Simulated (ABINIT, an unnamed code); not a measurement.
AlN (P6_3/mmc), treated twice.

```xyz
4
Lattice="3.3121 0.0000 0.0000 -1.6561 2.8684 0.0000 0.0000 0.0000 4.1876" Properties=species:S:1:pos:R:3 pbc="T T T"
Al    0.0000    1.9123    3.1407
Al    1.6561    0.9561    1.0469
N     0.0000    1.9123    1.0469
N     1.6561    0.9561    3.1407
```

The cell and positions are those that the Materials Project relaxed with its own functionals (PBE, PBE+U or r2SCAN), kept fixed. This is not the form that AlN usually takes at ambient conditions.

The first (ABINIT, G0W0 on LDA, norm-conserving files, 3×3×2 mesh, 34 bands, screening to 114.3 eV, Godby-Needs plasmon pole) moved the gap on the mesh from 3.30 eV to 4.40 eV.

Q: What gap does the second give (unnamed code, G0W0 on LDA, norm-conserving files, 3×3×2 mesh, 34 bands, screening to 114.29 eV, contour deformation)?

4.46 eV, that is +0.06 eV from the first. These two treatments agree here; that need not hold for other pole counts or grids.

In the G0W0 run levels were corrected at 1 k point alone, so a gap called «on the mesh» is the least over those, and an edge elsewhere would be missed.

Mesh or cutoff lie under what a gap needs, so these runs test behaviour and cost; their gaps are not to be quoted.

Measured cost of this study's runs, whether or not they are used above (LDA, AlN, 4 atoms), all on 1 thread of Arm Neoverse V1, shared host:

| program | run | k-mesh | cutoff | bands | empty bands | screening cutoff | frequencies | wall time |
| --- | --- | --- | --- | --- | --- | --- | --- | --- |
| unnamed code | G0W0 | 3×3×2 | 979.6 eV | – | 26 | 114.3 eV | contour deformation | 2.5 s |

Each time is that of one step. Some steps read the files of earlier runs, which need not all be listed here.

[Paths, hosts, dates, memory and timing lines, banners, echoed tables and standing remarks are left out of the program output.]

[Logs are printed without paths, hosts, clocks, repeated set-up lines and the standing remarks that a program may print on its own settings, such as how far it seeks lower states.]

[Runs of the session that timed out or met a known fault of the program may be left out.]

[Hosts, paths, dates, database ids (printed as entryN), source tags and the programs' standing remarks are cut or masked in the printed files.]

[G0W0 gaps are taken among the corrected bands and points alone; a level outside them can change the order at an edge.]

[Where the unnamed code stands beside ABINIT at settings called matched, ABINIT's density can come from a denser mesh and the files from another edition; pairs whose starting gaps differed by over 0.03 eV were left out, so agreement reads better than it is.]
